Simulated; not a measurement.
# Mo_Al in Al2O3 (R-3c), charge −1, part 2 of 2

How does the lattice of Al2O3 (R-3c) respond to Mo_Al at charge −1, and which states lie at the filling edge? The model is a cell of 80 host atoms with 1 Al taken out and 1 Mo put in.

Plane-wave PAW DFT, PBEsol; relaxation and single points of a defect supercell at fixed charge in a uniform background.

So far: Set-up; Relaxation, PBEsol.

## (3) Single point

Level of this step: plane-wave PAW DFT, PBEsol; single point of a charged defect supercell on the structure relaxed with PBEsol; PAW set soft_1.

The relaxed structure is kept and the sampling changed to a 2×2×2 shifted mesh. This run also reports how far each state near the gap is spread, and the spin density at the nuclei.

The sampling is now a 2×2×2 shifted mesh.

Contents of qm1_M2.point/input.yaml:

```yaml
crystal:
  checkpoint: "../qm1_M2.relax.run"
  host: checkpoint
total_charge: -1
basis:
  ecutwfc: 420
  xc_grid: 2
hamiltonian:
  xc: pbesol
  pseudopotentials: { kind: paw, paw: { folder: soft_1 }, xc_functional: pbe }
kpoints:
  mp_grid: { grid: [2, 2, 2], shift: [0.5, 0.5, 0.5] }
magnetization:
  spin_polarized: true
  initial_magnetization: 2
  spin_locking: { lock_magnetization: hard }
scf:
  occupations: { method: fermi_dirac, width: 0.01 }
  max_iter: 80
output:
  forces: true
  eigenvalues: true
  charged_corrections:
    epsilon: [3.29, 3.29, 3.26]
    static_epsilon: [9.66, 9.66, 11.75]
    defect_position: [0.426023, 0.426023, 0.426023]
  eigenstates: { localisation: true }
  populations: true
  efg: {}
checkpoint:
  read: "../qm1_M2.relax.run"
  write: "../qm1_M2.point.run"
  compress: false
  write_wavefunctions: false
  write_every: 100000
```

Launch:

```sh
> dft run input.yaml --threads 4 --pin off --max-ram 15073MiB --backend cpu --events-out ev --progress --plain --runs-dir out
```

Numbers of over 12 decimals in the logs are rounded to 6 here.

The program printed:

```text
[...]
crystal.checkpoint: the structure is that of <dir>, a `relax` run, at its step 6: its result, under pbesol at a charge of -1 e; 80 atoms read, 1 with a starting moment; crystal.structure_sha256 for this input is
Mo: output.efg is read without spin–orbit coupling, which moves field gradients at and beside such atoms by some per cent and up to a factor of two; PAW files take it under magnetization.noncollinear and magnetization.spin_orbit
[...]
Crystal: 80 atoms, lattice volume = 684.717 Å³
Basis set: ecut = 420 eV, 13355 PW (Γ), exchange–correlation on 144×144×144 points (8 copies of the dense FFT grid, shifted against one another)
Bands: 279, of which v1, the nominal top of the filled ones, is band 198 counted from 1 (197 counted from 0)
Symmetry: 1 space group operations
[...]
k-points: 4 of 8 (time reversal used)
[...]
Stability of the state it starts from, as read at its close in the collinear treatment: not read negative (Ritz values of 1 − χ₀K, real part plus size of imaginary part, from 0.54 to 1.1, by its mixing steps under no symmetry); [...]
Starting moments: Σ|m| = 2 μB on 1 of 80 sites; this step starts from the density that it was given
[...]
iter 1 solved again at ethr=3.31e-7 eV; its pass at ethr=3.10e-3 eV (dr2=1.31e-3 eV) is discarded
[...]
SCF iter   6: F=-48185.304567 eV  HF=-48185.304567 eV  |F-HF|=7.13e-9  |Δ(HF+E_count)|=   4.62e-8  Δρ=1.47e-6 (↑1.41e-6 ↓1.47e-6)  dr2=4.84e-8  dr2_m=1.77e-10  M=2.000 μB ∫|m|=2.106 μB  ethr=2.53e-11  ⟨swp⟩=10.9  Hψ=9433  notcnv=0
SCF 1 converged in 6 iterations: F = -48185.304567 eV  dr2 = 4.84e-8
[...]
SCF converged after 6 iterations
[...]
Magnetization: 2.0000 μB (199.0000 up, 197.0000 down)
Absolute magnetization: 2.1144 μB (∫|ρ↑−ρ↓|, with the PAW one-centre terms)
[...]
Per-site moments (μB) at R_I (Å): [(-0.0030342, 0.774411), (1.028861, 0.861951), (6.025705452184457e-5, 0.764493), [... 77 left out ...]
Free energy (F): -48185.304567 eV
[...]
Internal energy: -48185.304567 eV  (E = F + TS)
E sigma→0 (E₀):  -48185.304567 eV
Fermi energy:    13.266534 (↑ 13.347430, ↓ 13.266534) eV
[...]
--- Forces (eV/Å), atoms counted from 1 ---
  atom   1  Al     0.00212602    -0.00326970     0.02075893
  atom   2  Mo     0.00006035    -0.00056270    -0.01831082
  [... 15 atoms left out ...]
  atom  18  O      0.01332383    -0.00490205    -0.01811604
  [... 1 atom left out ...]
  atom  20  O     -0.02646642    -0.01127196     0.01867574
  [... 4 atoms left out ...]
  atom  25  O     -0.00882097    -0.00318444    -0.01827301
  atom  26  O      0.00270956     0.02869382     0.01806439
  [... 6 atoms left out ...]
  atom  33  Al     0.02600815     0.01047781     0.01441278
  [... 13 atoms left out ...]
  atom  47  O     -0.00562389     0.01207460    -0.01721552
  [... 1 atom left out ...]
  atom  49  O      0.02356217    -0.01848817     0.01827913
  [... 3 atoms left out ...]
  atom  53  Al    -0.02608991     0.01844221     0.01520727
  [... 27 atoms left out ...]
  max |Σ_I F_I| component: 2.42e-5 eV/Å
--- PAW observables at the nuclei: V_zz in 10²¹ V/m², potentials from the cell's mean, atoms counted from 1 ---
  atom   1  Al V_zz =    -0.620229   η = 0.0042   by run symmetry: allowed
            electrostatic potential = -1231.808480 V   contact ρ = 10082.003141 e/Å³   contact ρ_s (e/Å³): all electrons -0.209697, valence -0.215381
  atom   2  Mo V_zz =   -13.714076   η = 0.0097   by run symmetry: allowed
[...]
atom  18  O  V_zz =    -4.036771   η = 0.5815   by run symmetry: allowed
[...]
atom  20  O  V_zz =    -4.088276   η = 0.4462   by run symmetry: allowed
[...]
atom  25  O  V_zz =    -4.031311   η = 0.5834   by run symmetry: allowed
[...]
atom  26  O  V_zz =    -4.087974   η = 0.4471   by run symmetry: allowed
[...]
atom  33  Al V_zz =    -0.682752   η = 0.8077   by run symmetry: allowed
[...]
atom  47  O  V_zz =    -4.038512   η = 0.5834   by run symmetry: allowed
[...]
atom  49  O  V_zz =    -4.089538   η = 0.4478   by run symmetry: allowed
[...]
atom  53  Al V_zz =    -0.680315   η = 0.8131   by run symmetry: allowed
[...]
F Makov-Payne    = n/a  (the rows are of the electrons' constant alone; dft place-levels tells what screens the charge)
[...]
--- Band table (eV; the first three rows and the last of 8) ---
[...]
[... further k-points left out ...]
--- Löwdin populations: 80 sites ---
  site symbol       q [e]    m [muB]
     0     Al      1.7780    -0.0035
     1     Mo     13.3002     1.8073
  [... 15 atoms left out ...]
    17      O      6.7407     0.0160
  [... 1 atom left out ...]
    19      O      6.7506     0.0234
  [... 4 atoms left out ...]
    24      O      6.7408     0.0159
    25      O      6.7505     0.0236
  [... 6 atoms left out ...]
    32     Al      1.7682     0.0028
  [... 13 atoms left out ...]
    46      O      6.7408     0.0158
  [... 1 atom left out ...]
    48      O      6.7505     0.0235
  [... 3 atoms left out ...]
    52     Al      1.7682     0.0029
  [... 27 atoms left out ...]
  spilling = 0.007870 (of n_electrons = 396.000000)
```

Run time: 2 min. Hardware: 4 threads of Arm Neoverse V2, shared host; peak memory 4 GiB.

Under PBEsol at a 2×2×2 shifted mesh the largest force component on this structure is 0.03 eV/Å.

States next to the filling edge at the first k-point, on the run's own zero (eigenstates.tsv). The participation number counts the atoms that a state is spread over, of 80; bands count from 0.

| spin | band | energy (eV) | occupation | participation | largest share on | share |
| --- | --- | --- | --- | --- | --- | --- |
| down | 191 | 7.567 | 1.00 | 40.7 | O26 | 0.04 |
| down | 192 | 7.649 | 1.00 | 43.9 | O9 | 0.04 |
| down | 193 | 7.731 | 1.00 | 18.2 | O18 | 0.12 |
| down | 194 | 7.822 | 1.00 | 29.3 | O49 | 0.07 |
| down | 195 | 7.862 | 1.00 | 23.3 | O20 | 0.08 |
| down | 196 | 13.050 | 1.00 | 2.5 | Mo2 | 0.62 |
| down | 197 | 13.469 | 0.00 | 2.2 | Mo2 | 0.67 |
| down | 198 | 13.475 | 0.00 | 2.2 | Mo2 | 0.67 |
| down | 199 | 14.192 | 0.00 | 79.0 | O5 | 0.01 |
| down | 200 | 15.657 | 0.00 | 77.9 | Al1 | 0.02 |
| down | 201 | 16.224 | 0.00 | 3.4 | Mo2 | 0.53 |
| up | 193 | 7.712 | 1.00 | 19.5 | O18 | 0.11 |
| up | 194 | 7.808 | 1.00 | 31.3 | O49 | 0.06 |
| up | 195 | 7.845 | 1.00 | 24.5 | O20 | 0.08 |
| up | 196 | 11.924 | 1.00 | 2.1 | Mo2 | 0.68 |
| up | 197 | 11.931 | 1.00 | 2.1 | Mo2 | 0.68 |
| up | 198 | 12.504 | 1.00 | 2.4 | Mo2 | 0.64 |
| up | 199 | 14.167 | 0.00 | 79.1 | Al1 | 0.01 |
| up | 200 | 15.635 | 0.00 | 77.7 | Al1 | 0.02 |
| up | 201 | 15.687 | 0.00 | 2.8 | Mo2 | 0.59 |
| up | 202 | 15.696 | 0.00 | 2.8 | Mo2 | 0.59 |
| up | 203 | 16.634 | 0.00 | 64.6 | Al1 | 0.02 |

Under PBEsol at the first k-point of a 2×2×2 shifted mesh, the highest filled state is spin down, spread over 2 of 80 atoms, and the lowest empty one, 0.42 eV above it, is spin down, spread over 2 of 80 atoms.

Valence electrons by atom (Löwdin), nearest atoms first, with the excess over far atoms of the same element, which can also hold differences between inequivalent host sites (the log counts sites from 0):

| atom | distance from the centre (Å) | electrons | excess |
| --- | --- | --- | --- |
| Mo2 | 0.10 | 13.300 | - |
| O20 | 2.04 | 6.751 | -0.028 |
| O49 | 2.04 | 6.751 | -0.028 |
| O26 | 2.04 | 6.750 | -0.028 |
| O18 | 2.18 | 6.741 | -0.038 |
| O25 | 2.18 | 6.741 | -0.038 |
| O47 | 2.18 | 6.741 | -0.038 |
| Al1 | 2.61 | 1.778 | 0.026 |

The largest moments in the atoms' spheres: Mo2 1.03, O26 0.02, O49 0.02, O20 0.02, O18 0.02, O25 0.02 μB.

Contact couplings A = (2/3) μ0 ge μB gN μN ρs / (2S h), for each element's most abundant magnetic isotope:

| atom | isotope | distance from the centre (Å) | contact spin density (e/Å³) | A (MHz) |
| --- | --- | --- | --- | --- |
| Mo2 | 95Mo | 0.10 | -3.64 | 78.9 |
| Al1 | 27Al | 2.61 | -0.210 | -18.1 |
| Al24 | 27Al | 3.55 | 0.129 | 11.1 |
| Al14 | 27Al | 3.55 | 0.129 | 11.1 |
| Al44 | 27Al | 3.55 | 0.129 | 11.1 |
| Al41 | 27Al | 3.24 | 0.104 | 8.9 |
| Al21 | 27Al | 3.24 | 0.103 | 8.9 |
| Al11 | 27Al | 3.24 | 0.103 | 8.9 |
| Al64 | 27Al | 3.52 | 0.0934 | 8.1 |
| Al34 | 27Al | 3.52 | 0.0931 | 8.0 |

From the caveats of place-levels on the PBEsol run of this state at a 2×2×2 shifted mesh, each cut to its opening words:

- charge −1 (2 μB): the far atoms show a dipole or second moment of the defect's charge, for which the correction takes or leaves out 0.065 eV: further moments aren't read, and [...]

## (4) Summary of results

```json
{"charge": "−1", "total moment": "2.00 μB, locked in the input", "energy gained in the first finished relaxation of this state as set up": "5.11 eV, from the randomly displaced start", "largest displacement from the ideal sites": "0.21 Å", "neighbours of Mo2": "O 2.09, O 2.09, O 2.09, O 2.11, O 2.11, O 2.11 Å", "correction by place-levels, image charge and alignment (PBEsol)": "-0.04 eV", "move of Mo2 off its site": "0.10 Å", "highest filled state at the first k-point": "spin down, spread over 2 of 80 atoms", "lowest empty state at the first k-point": "0.42 eV above it, spin down, spread over 2 of 80 atoms", "largest contact hyperfine coupling": "79 MHz (95Mo, Mo2)"}
```

**Reading.** At charge −1 the cell relaxes by 5.11 eV from its start (a figure that depends in part on that start) in its first finished relaxation; after the last one (PBEsol) atoms stand up to 0.21 Å from the ideal sites; at the first k-point the highest filled state is spread over 2 of 80 atoms and the lowest empty one lies 0.42 eV above it. place-levels (PBEsol) holds charge −1 at 2 μB (lowest), 0 μB (0.66 eV over the lowest) and 4 μB (1.69 eV over the lowest), and puts (0/−1) at 5.45 eV above the valence top, with a gap of 6.04 eV. The energy fell by 5.108 eV from the randomly displaced start; against the sites as typed, O25 ends farthest off, by 0.21 Å, once the mean shift is taken out. Against a neutral run at the same places, place-levels reads the difference in charge as narrow (0.85 Å where it is widest against the cell, wide from 1.36 Å); the carrier so read can be that of either run. Limits: PBEsol makes the gap too small and tends to spread out bound carriers.

[Logs are printed without paths, hosts, clocks, repeated set-up lines and the standing remarks that a program may print on its own settings, such as how far it seeks lower states.]

[Hosts, paths, dates, database ids (printed as entryN), source tags and the programs' standing remarks are cut or masked in the printed files.]

[A defect's name tells the site on which it was built; relaxed atoms can leave that site.]

[For some hosts the program warned that the k-mesh of the response run may be too coarse for force constants and the static dielectric constant; such warnings are not shown here.]
